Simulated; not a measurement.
**SrZrS3 (Pnma): how G0W0 depends on its starting point**

How much of the starting functional survives in the G0W0 gap of SrZrS3 (Pnma)?

Method: G0W0 on several functionals, plane waves, PAW.

In doubt: masses and optical values from hybrid runs of this build are listed as unsure (steps 3, 4), which bears on the screening that GW takes from such a start.

### Step 1. Starting point

The structure is orthorhombic, space group Pnma (No. 62). Conventional cell: a = 7.103 Å, b = 9.758 Å, c = 6.731 Å, α = 90.00°, β = 90.00°, γ = 90.00°. Sr has 8 S at 2.96 to 3.38 Å nearest. Nearest to Zr lie 6 S at 2.53 to 2.56 Å. Nearest to S lie 2 Zr at 2.53 Å and 2 Sr at 2.96 to 2.97 Å. S has 2 Zr at 2.54 to 2.56 Å and 3 Sr at 3.00 to 3.38 Å nearest. Farther neighbours and most contacts between anions are not listed.

Geometry: measured lattice cell, ions relaxed with LDA; the structure entry is the Materials Project's. The runs that relaxed it are not among those shown. The default PAW set here is soft_2. Its files were made with PBE.

### Step 2. G0W0 on LDA

Now the one-shot GW correction: screening in the RPA, then the self-energy of the levels asked for.

This step: G0W0 on LDA, plane waves, PAW.

Input file input.yaml:

```yaml
crystal:
  lattice:
    - [7.103, 0.0, 0.0]
    - [0.0, 9.758, 0.0]
    - [0.0, 0.0, 6.731]
  atoms:
    - { symbol: Sr, position: [0.0807734356, 0.25, 0.4749539902] }
    - { symbol: Sr, position: [0.4192265644, 0.75, 0.9749539902] }
    - { symbol: Sr, position: [0.5807734356, 0.25, 0.0250460098] }
    - { symbol: Sr, position: [0.9192265644, 0.75, 0.5250460098] }
    - { symbol: Zr, position: [0.0, 0.0, 0.0] }
    - { symbol: Zr, position: [0.5, 0.0, 0.5] }
    - { symbol: Zr, position: [0.5, 0.5, 0.5] }
    - { symbol: Zr, position: [0.0, 0.5, 0.0] }
    - { symbol: S, position: [0.5196191021, 0.75, 0.4027317495] }
    - { symbol: S, position: [0.9803808979, 0.25, 0.9027317495] }
    - { symbol: S, position: [0.0196191021, 0.75, 0.0972682505] }
    - { symbol: S, position: [0.4803808979, 0.25, 0.5972682505] }
    - { symbol: S, position: [0.3026785103, 0.0502321861, 0.1933251805] }
    - { symbol: S, position: [0.1973214897, 0.9497678139, 0.6933251805] }
    - { symbol: S, position: [0.8026785103, 0.4497678139, 0.3066748195] }
    - { symbol: S, position: [0.6973214897, 0.5502321861, 0.8066748195] }
    - { symbol: S, position: [0.3026785103, 0.4497678139, 0.1933251805] }
    - { symbol: S, position: [0.1973214897, 0.5502321861, 0.6933251805] }
    - { symbol: S, position: [0.8026785103, 0.0502321861, 0.3066748195] }
    - { symbol: S, position: [0.6973214897, 0.9497678139, 0.8066748195] }
kpoints:
  mp_grid: { grid: [2, 2, 2] }
hamiltonian:
  xc: lda
scf:
  occupations: { method: fixed }
gw:
  n_empty_bands: 647
  ecut_chi: 72
  qp_bands: [v2, c2]
  qp_kpoints: band_edges
  screening: { model: contour_deformation }
```

Run with:

```
dft run input.yaml --threads 32 --pin off --max-ram 129024MiB --backend cuda --events-out ev --progress --plain --runs-dir out --devices 1 --max-vram 157GiB  # rebuilt from the run's record
```

Numbers of over 12 decimals in the logs are rounded to 6 here.

What it wrote:

```text
GPUs: using 1 of 1 available (devices: 1).
Engine: dft, aarch64-unknown-linux-gnu
Pseudopotentials: kind: paw
Pseudopotential: Sr, paw, valence charge 10, recommended cutoff 420 eV (normal), Sr.paw
Pseudopotential: Zr, paw, valence charge 12, recommended cutoff 420 eV (normal), Zr.paw
Pseudopotential: S, paw, valence charge 6, recommended cutoff 420 eV (normal), S.paw
Functional definition: SPW92
  exchange = slater_x
  correlation = pw_c
device memory: the entry about to start is reckoned to put 11.9 GiB on a device that reports 182.5 GiB free (of which the cap on the GPU budget leaves the run 157.0 GiB)
GPU FFT provider: cuFFT
GPU libraries: cuBLAS 13.8.1, cuFFT 12.4.0, cuSOLVER 12.3.2
GPU matrix products: emulated (plane waves: as basis.precision tells), large ones in fixed point in workspaces of 1.00 GiB
Crystal: 20 atoms, lattice volume = 466.533 Å³
Basis set: ecut = 420 eV, 9129 PW (Γ)
Bands: 100, of which v1, the nominal top of the filled ones, is band 80 counted from 1 (79 counted from 0)
Symmetry: 8 space group operations
Space group: Pnma (ITA 62), of the structure as read, at distance tolerance 7.8e-5 Å
k-points: 8
Non-local potential: Sr, projectors of the file, l = 0: 3, l = 1: 2, l = 2: 2
Non-local potential: Zr, projectors of the file, l = 0: 3, l = 1: 2, l = 2: 2, l = 3: 2
Non-local potential: S, projectors of the file, l = 0: 2, l = 1: 2, l = 2: 2
PAW form: soft (Blöchl's): semilocal exchange-correlation on the pseudo side does not see the compensation charge
PAW frozen core: Sr, regenerated for the run's functional, and the local potential with it (the file was generated under x = pbe(κ = 0.804, μ = 0.219515), c = pbe(β = 0.066725))
PAW frozen core: Zr, regenerated for the run's functional, and the local potential with it (the file was generated under x = pbe(κ = 0.804, μ = 0.219515), c = pbe(β = 0.066725))
PAW frozen core: S, regenerated for the run's functional, and the local potential with it (the file was generated under x = pbe(κ = 0.804, μ = 0.219515), c = pbe(β = 0.066725))
PAW one-centre angular grid: Sr, 110 points (default); XC on 64 Gauss nodes
PAW one-centre angular grid: Zr, 590 points (default); XC on 64 Gauss nodes
PAW one-centre angular grid: S, 110 points (default); XC on 64 Gauss nodes
Initial density: superposition of atomic densities (neutral atoms: chi_scale 0, normalization atom), corrected by the library's trained network
Initial wavefunctions: pseudopotential atomic-orbital guess
GPU buffer pool allocated for 155520 grid points (all kernels)
GPU transforms: local potential and band sums: pruned to the plane-wave sphere, on 48×72×45
Functional: x = slater, c = lda
SCF iter   1: F=—  HF=-40558.786402 eV  |F-HF|=—  |Δ(HF+E_count)|=         —  Δρ=6.21e-3  dr2=2.18e-1  ethr=1.77e-3  ⟨swp⟩=5.0  Hψ=3173  notcnv=0  defer=117
preconditioner: auto → Resta (q_TF=auto, 2.283 Å⁻¹)  ε∞=4.6  [insulator: Δε(μ)=0.938 eV  Ē_g=9.890 eV  n_scr=98 (ndim 8)  ℏωp=18.8 eV  f_vac=0.002  ε∞_Penn≈4.6]
SCF iter   2: F=—  HF=-40558.744320 eV  |F-HF|=—  |Δ(HF+E_count)|=   4.21e-2  Δρ=2.87e-3  dr2=2.49e-2  ethr=1.36e-4  ⟨swp⟩=2.2  Hψ=1233  notcnv=0  defer=141
SCF iter   3: F=—  HF=-40558.739336 eV  |F-HF|=—  |Δ(HF+E_count)|=   4.98e-3  Δρ=1.24e-3  dr2=5.78e-3  ethr=1.56e-5  ⟨swp⟩=2.2  Hψ=808  notcnv=0  defer=140
SCF iter   4: F=—  HF=-40558.738243 eV  |F-HF|=—  |Δ(HF+E_count)|=   1.09e-3  Δρ=1.44e-4  dr2=9.48e-5  ethr=3.61e-6  ⟨swp⟩=2.2  Hψ=1225  notcnv=0  defer=138
SCF iter   5: F=—  HF=-40558.738256 eV  |F-HF|=—  |Δ(HF+E_count)|=   1.34e-5  Δρ=2.83e-5  dr2=4.14e-6  ethr=5.93e-8  ⟨swp⟩=2.2  Hψ=1313  notcnv=0  defer=101
SCF iter   6: F=—  HF=-40558.738258 eV  |F-HF|=—  |Δ(HF+E_count)|=   1.48e-6  Δρ=6.40e-6  dr2=2.81e-7  ethr=2.59e-9  ⟨swp⟩=2.5  Hψ=1233  notcnv=0  defer=101
SCF iter   7: F=-40558.738258 eV  HF=-40558.738258 eV  |F-HF|=2.13e-8  |Δ(HF+E_count)|=   7.91e-8  Δρ=1.99e-6  dr2=3.63e-8  ethr=6.25e-11  ⟨swp⟩=16.0  Hψ=4075  notcnv=0
SCF 1 converged in 7 iterations: F = -40558.738258 eV  dr2 = 3.63e-8
  greatest PAW one-centre occupation: 0.997 electrons in one spin orbital (limit 2), on the Zr atom at site 5 (counted from 0), in its partial waves of l = 0
device memory: the entry about to start is reckoned to put 14.4 GiB (of the 15.0 GiB reckoned in all, the device holds 0.6 GiB already) on a device that reports 181.9 GiB free (of which the cap on the GPU budget leaves the run 156.4 GiB)
NSCF: frozen V_eff on 8 k-points
the band table was solved once the SCF had ended and its energy, with any forces and stress, was formed, with the checks that follow a solve (3194 applications of the Hamiltonian). They found nothing against the state; the energy, forces and stress were not computed again (output.eigenvalues in the input reference)
device memory: the entry about to start is reckoned to put 19.9 GiB on a device that reports 182.5 GiB free (of which the cap on the GPU budget leaves the run 157.0 GiB)
NSCF: frozen V_eff on 8 k-points
G₀W₀ screening: q 1/8
[... further progress lines ...]
SCF converged after 7 iterations
Free energy (F): -40558.738258 eV
Harris-Foulkes:  -40558.738258 eV  (|F-HF|=2.13e-8)
Internal energy: -40558.738258 eV  (E = F + TS)
E sigma→0 (E₀):  -40558.738258 eV
Fermi energy:    6.990864 eV
--- Per-component energies (eV) ---
  E_band       = -980.310759
  E_kinetic    = 3607.242528
  E_local      = -7416.336793  (includes V_loc(G=0)·N_el)
  E_nonlocal   = 1501.823741
  E_hartree    = 2185.016142
  E_xc         = -2492.023401
  E_vxc        = -2473.631270  (∫ρ·V_xc dr)
  E_paw        = -28607.601624  (= ΣΔE_a)
  E_vpaw       = -569.444718  (= ΣTr[D̂ρ^β])
  E_aug_tail   = 0.000101  (compensation charges beyond the density's cutoff)
  E_ewald      = -9341.355466
  E_core_change = 4.496516  (= ΣΔE_core)
  E_smearing   = -0.000000  (= −TS)
  E_closure    = 0.000000  (closes the sum)
  Σ components = -40558.738258   (vs F -40558.738258, Δ=0.00e0)
--- Band table (eV; the first three rows and the last of 8) ---
[... rows of the band table ...]
--- G₀W₀: contour deformation, 7 samples at zero and on the imaginary axis and 1 off it, 8 q-points, 647 empty bands' worth ---
  eigenvalues of the whole cell's RPA ε∞ on this k-mesh (on a slab, of 1 + 4πα/V) = 12.2208, 12.8743, 15.0986; static W/v taken at q = 0 is 0.073485
  bands read: the sum over 727 bands ends inside a degenerate multiplet in 7 slots, whose members it reads at an even weight; the widest, k=6: bands 725 to 728 (counted from 1) at 3/4 each
  gw.qp_kpoints: band_edges: 8 of 8 stored k-points solved, in 1 pass; an edge of the gap read off the rows below is read off those points alone
    ik  band        ε_KS         Σx   Σc(E_QP)       V_xc       Z   E_QP_lin       E_QP  E_QP is
     0    79      6.9554   -18.1854     2.2666   -15.8176  0.7272     6.8539     6.8542  root
     0    80      6.9909   -18.1316     2.1740   -15.8694  0.7297     6.9024     6.9027  root
     0    81      8.0409    -9.7241    -4.4555   -14.9731  0.7417     8.8600     8.8344  root
     0    82      8.0819   -10.0630    -4.3449   -15.1693  0.7382     8.8664     8.8433  root
     1    79      6.5714   -17.5635     2.3892   -15.0329  0.7167     6.4294     6.4301  root
     1    80      6.5714   -17.5635     2.3892   -15.0329  0.7167     6.4294     6.4301  root
     1    81      9.0792    -9.4830    -4.8249   -15.0816  0.7283     9.8813     9.8530  root
     1    82      9.0792    -9.4830    -4.8249   -15.0816  0.7283     9.8813     9.8530  root
     2    79      6.7397   -17.8785     2.2654   -15.5067  0.7235     6.6329     6.6333  root
     2    80      6.7397   -17.8785     2.2654   -15.5067  0.7235     6.6329     6.6333  root
     2    81      8.2106    -9.7112    -4.7093   -15.2225  0.7347     9.0418     9.0126  root
     2    82      8.2106    -9.7112    -4.7093   -15.2225  0.7347     9.0418     9.0126  root
     3    79      6.6740   -17.5012     2.3189   -15.0569  0.7190     6.5480     6.5485  root
     3    80      6.6740   -17.5012     2.3189   -15.0569  0.7190     6.5480     6.5485  root
     3    81      9.1602    -9.5294    -4.8320   -15.1304  0.7266     9.9579     9.9291  root
     3    82      9.1602    -9.5294    -4.8320   -15.1304  0.7266     9.9579     9.9291  root
     4    79      6.6496   -17.6530     2.3981   -15.1231  0.7174     6.5172     6.5178  root
     4    80      6.6496   -17.6530     2.3981   -15.1231  0.7174     6.5172     6.5178  root
     4    81      9.0104   -10.5237    -4.4625   -15.7377  0.7260     9.7872     9.7619  root
     4    82      9.0104   -10.5237    -4.4625   -15.7377  0.7260     9.7872     9.7619  root
     5    79      6.6878   -17.9623     2.2960   -15.5503  0.7253     6.5714     6.5718  root
     5    80      6.6878   -17.9623     2.2960   -15.5503  0.7253     6.5714     6.5718  root
     5    81      8.0874    -9.8918    -4.4849   -15.1746  0.7399     8.9114     8.8853  root
     5    82      8.0874    -9.8918    -4.4849   -15.1746  0.7399     8.9114     8.8853  root
     6    79      6.5938   -17.5528     2.3930   -15.0285  0.7168     6.4618     6.4624  root
     6    80      6.5938   -17.5528     2.3930   -15.0285  0.7168     6.4618     6.4624  root
     6    81      9.2458    -9.8106    -4.8590   -15.4519  0.7262    10.0593    10.0281  root
     6    82      9.2458    -9.8106    -4.8590   -15.4519  0.7262    10.0593    10.0281  root
     7    79      6.4745   -17.4479     2.4146   -14.9030  0.7142     6.3436     6.3442  root
     7    80      6.4745   -17.4479     2.4146   -14.9030  0.7142     6.3436     6.3442  root
     7    81      8.9922   -10.5297    -4.4918   -15.7773  0.7241     9.7719     9.7480  root
     7    82      8.9922   -10.5297    -4.4918   -15.7773  0.7241     9.7719     9.7480  root
```

It took 9.5 s on 1 × NVIDIA GB200 with 32 threads of Arm Neoverse V2, shared host; peak memory 3.2 GiB; 34 s of CPU time.

Numbers from this step:

- bands summed: 727
- RPA ε∞ on this mesh (eigenvalues): 12.22, 12.87, 15.10
- plane waves in the screening matrix: 649
- q-points in the mesh: 8
- G0W0 gap on the mesh: 1.932 eV
- k of the valence top: 0, 0, 0
- k of the conduction bottom: 0, 0, 0
- starting gap on the mesh: 1.050 eV
- Z at the valence top: 0.7297
- Z at the conduction bottom: 0.7417
- least direct G0W0 gap on the computed points: 1.932 eV

The gap on the mesh goes from 1.05 eV to 1.93 eV, a correction of +0.88 eV. Between the two edge states, bare exchange in place of the xc potential would open the gap by 7.51 eV, and correlation takes back 6.63 eV.

### Step 3. G0W0 on HSE06

The same correction from a different start measures what one shot leaves open.

This step: G0W0 on HSE06, plane waves, PAW.

input.yaml, as its differences from that of step 2:

```diff
@@ -29,3 +29,3 @@
 hamiltonian:
-  xc: lda
+  xc: hse06
 scf:
```

What it wrote:

```text
GPUs: using 1 of 1 available (devices: 1).
[...]
davidson cushion auto → on  (no smearing: the cushion is to keep the highest requested band from converging to the state above it; pin scf.eigensolver.cushion to override)
[...]
Crystal: 20 atoms, lattice volume = 466.533 Å³
Basis set: ecut = 420 eV, 9129 PW (Γ)
Bands: 100, of which v1, the nominal top of the filled ones, is band 80 counted from 1 (79 counted from 0)
[... 1 set-up line as in the run before ...]
[...]
k-points: 8
[...]
SCF iter   1: F=—  HF=-41772.968235 eV  |F-HF|=—  |Δ(HF+E_count)|=         —  Δρ=1.54e-3  dr2=8.11e-3  ethr=1.77e-3  ⟨swp⟩=12.1  Hψ=3901  notcnv=0
[...]
SCF iter   2: F=—  HF=-41772.974133 eV  |F-HF|=—  |Δ(HF+E_count)|=   5.90e-3  Δρ=6.34e-4  dr2=1.09e-3  ethr=5.07e-6  ⟨swp⟩=7.2  Hψ=3077  notcnv=0  defer=5
[...]
SCF iter   4: F=-41772.975255 eV  HF=-41772.975256 eV  |F-HF|=8.87e-7  |Δ(HF+E_count)|=   1.97e-4  Δρ=1.07e-4  dr2=6.22e-5  ethr=2.56e-7  ⟨swp⟩=4.0  Hψ=2230  notcnv=0
SCF 1 stopped early in 4 iterations: F = -41772.975255 eV  dr2 = 6.22e-5
[...]
G₀W₀ screening: q 1/8
[... further progress lines ...]
hybrid SCF converged: 2 outer / 10 inner (+4 warm-up), last move |dexx| = 1.21e-6 eV, tail = 1.88e-7 eV
Stability not checked: this state was not tested for a lower state beside it, because the functional holds exact exchange (a hybrid, or Hartree-Fock), whose exchange loop this test does not read (fock_operator; see scf.lower_state_search)
Free energy (F): -41801.045450 eV
Frozen-core exchange: fock
[...]
Internal energy: -41801.045450 eV  (E = F + TS)
E sigma→0 (E₀):  -41801.045450 eV
Fermi energy:    6.640212 eV
[...]
--- Band table (eV; the first three rows and the last of 8) ---
[... rows of the band table ...]
  guard bands above this table: 10 of the run's 100 bands. The solve was not asked for them (output.publish_guard_bands: true or output.eigenvalues: true publishes all)
[...]
0    79      6.5945   -18.2846     2.1695   -16.2173  0.7692     6.6964     6.6967  root
     0    80      6.6402   -18.2278     2.0949   -16.2424  0.7710     6.7495     6.7498  root
     0    81      8.6355    -9.3076    -4.2083   -13.8773  0.7804     8.9991     8.9970  root
     0    82      8.6435    -9.5696    -4.1392   -14.0765  0.7785     9.0133     9.0111  root
     1    79      6.2039   -17.6997     2.2801   -15.4843  0.7610     6.2686     6.2687  root
     1    80      6.2039   -17.6997     2.2801   -15.4843  0.7610     6.2686     6.2687  root
     1    81      9.6949   -10.1263    -4.2841   -14.7776  0.7670    10.0647    10.0621  root
     1    82      9.6949   -10.1263    -4.2841   -14.7776  0.7670    10.0647    10.0621  root
[...]
7    79      6.1023   -17.5893     2.3022   -15.3610  0.7591     6.1760     6.1761  root
     7    80      6.1023   -17.5893     2.3022   -15.3610  0.7591     6.1760     6.1761  root
     7    81      9.6080   -10.0568    -4.2713   -14.7007  0.7686     9.9831     9.9805  root
     7    82      9.6080   -10.0568    -4.2713   -14.7007  0.7686     9.9831     9.9805  root
```

Wall time 50 s (1 × NVIDIA GB200 with 32 threads); peak memory 3.8 GiB; 3.1 min of CPU time.

Numbers from this step:

```yaml
bands_summed: 727
rpa_eps_infinity_on_this_mesh_eigenvalues: 7.013, 7.038, 7.872
plane_waves_in_the_screening_matrix: 649
q_points_in_the_mesh: 8
g0w0_gap_on_the_mesh: 2.247 eV
k_of_the_valence_top: 0, 0, 0
k_of_the_conduction_bottom: 0, 0, 0
starting_gap_on_the_mesh: 1.995 eV
z_at_the_valence_top: 0.7710
z_at_the_conduction_bottom: 0.7804
least_direct_g0w0_gap_on_the_computed_points: 2.247 eV
```

Against the run with 2×2×2 mesh, 647 empty bands, screening to 72 eV on LDA, the gap moves by +0.32 eV, while the start moved by +0.95 eV.

### Step 4. G0W0 on PBE0

This step: G0W0 on PBE0, plane waves, PAW.

input.yaml, as its differences from that of step 3:

```diff
@@ -29,3 +29,3 @@
 hamiltonian:
-  xc: hse06
+  xc: pbe0
 scf:
```

What it wrote:

```text
GPUs: using 1 of 1 available (devices: 1).
[...]
Crystal: 20 atoms, lattice volume = 466.533 Å³
Basis set: ecut = 420 eV, 9129 PW (Γ)
Bands: 100, of which v1, the nominal top of the filled ones, is band 80 counted from 1 (79 counted from 0)
[... 1 set-up line as in the run before ...]
[...]
k-points: 8
[...]
1    81     10.0413   -10.0797    -4.1632   -14.3812  0.7860    10.1798    10.1795  root
     1    82     10.0413   -10.0797    -4.1632   -14.3812  0.7860    10.1798    10.1795  root
[...]
7    79      5.7272   -17.6047     2.1893   -15.7461  0.7789     6.0565     6.0580  root
     7    80      5.7272   -17.6047     2.1893   -15.7461  0.7789     6.0565     6.0580  root
     7    81      9.9530   -10.0092    -4.1537   -14.3068  0.7875    10.0972    10.0969  root
     7    82      9.9530   -10.0092    -4.1537   -14.3068  0.7875    10.0972    10.0969  root
[key lines of the parts left out:]
Free energy (F): -41801.498493 eV
Fermi energy:    6.293506 eV
```

Elapsed: 50 s, on 1 × NVIDIA GB200 with 32 threads; peak memory 3.7 GiB; 3.2 min of CPU time.

This step gave:

* bands summed: 727
* RPA ε∞ on this mesh (eigenvalues): 6.051, 6.076, 6.654
* plane waves in the screening matrix: 649
* G0W0 gap on the mesh: 2.454 eV
* k of the valence top: 0, 0, 0
* k of the conduction bottom: 0, 0, 0
* starting gap on the mesh: 2.663 eV
* least direct G0W0 gap on the computed points: 2.454 eV

Against the run with 2×2×2 mesh, 647 empty bands, screening to 72 eV on HSE06, the gap moves by +0.21 eV, while the start moved by +0.67 eV.

### Step 5. The starts together

All on the 2×2×2 mesh with 647 empty bands and screening to 72 eV. Times are wall times on 1 × NVIDIA GB200 with 32 threads of Arm Neoverse V2, shared host, good to a factor of about two.

```tsv
start	starting gap (eV)	shift (eV)	G0W0 gap (eV)	RPA ε∞ (harmonic mean)	Z (valence, conduction)	time
LDA	1.05	+0.88	1.93	13.29	0.73, 0.74	9.5 s
HSE06	2.00	+0.25	2.25	7.29	0.77, 0.78	50 s
PBE0	2.66	−0.21	2.45	6.25	0.79, 0.80	50 s
```

How the two edges are built up, in eV (the quasiparticle level is the starting level plus Σx plus Σc less Vxc):

```tsv
run	edge	start	Σx	Σc	Vxc	Z	QP
LDA	valence top	6.99	-18.13	2.17	-15.87	0.73	6.90
LDA	conduction bottom	8.04	-9.72	-4.46	-14.97	0.74	8.83
HSE06	valence top	6.64	-18.23	2.09	-16.24	0.77	6.75
HSE06	conduction bottom	8.64	-9.31	-4.21	-13.88	0.78	9.00
PBE0	valence top	6.29	-18.25	2.00	-16.60	0.79	6.65
PBE0	conduction bottom	8.96	-9.28	-4.09	-13.52	0.80	9.10
```

For a hybrid start, Vxc holds its share of exact exchange.

### Step 6. Summary of results

- G0W0@LDA: 1.93 eV (start 1.05 eV)
- G0W0@HSE06: 2.25 eV (start 2.00 eV)
- G0W0@PBE0: 2.45 eV (start 2.66 eV)
- known limits: not at the basis limit; no spin-orbit coupling; coarse k mesh

What this shows: The starting gaps span 1.61 eV and the G0W0 gaps 0.52 eV. Between LDA and PBE0, 0.52 eV of the 1.61 eV survives, 32 %. PBE0 screens less than LDA (ε∞ 6.25 against 13.29). Of the 0.52 eV by which its G0W0 gap is higher, the correlation part gives +0.53 eV, and exchange with the one-particle terms, which follow the orbitals, −0.01 eV. On PBE0 the correction is negative: that start lies above its own G0W0 value. The smallest correction, −0.21 eV, is on PBE0, the start nearest to reproducing itself, though another is as near within the errors. Bands and cutoff are finite, so the gap is not at the basis limit. The miss can reach some tenths of an eV and take either sign; the mesh is an error of its own. The 2×2×2 mesh is coarse for this cell (its supercell is 13 Å along the shortest edge). The RPA ε∞ on it, from the LDA start, is 12.22, 12.87 and 15.10; such meshes misread the long-range screening, most where the gap is narrow. The program warns that the mesh is coarse for exact exchange, which bears on the hybrid start's gap. The many-body steps are scalar-relativistic: spin-orbit coupling is not in them.

[Paths, hosts, dates, memory and timing lines, banners, echoed tables and standing remarks are left out of the program output.]

[Logs are printed without paths, hosts, clocks, repeated set-up lines and the standing remarks that a program may print on its own settings, such as how far it seeks lower states.]

[Runs of the session that timed out or met a known fault of the program may be left out.]

[Cells called generated may have been cut or substituted from an entry of the Crystallography Open Database or the Materials Project.]

[Hosts, paths, dates, database ids (printed as entryN), source tags and the programs' standing remarks are cut or masked in the printed files.]
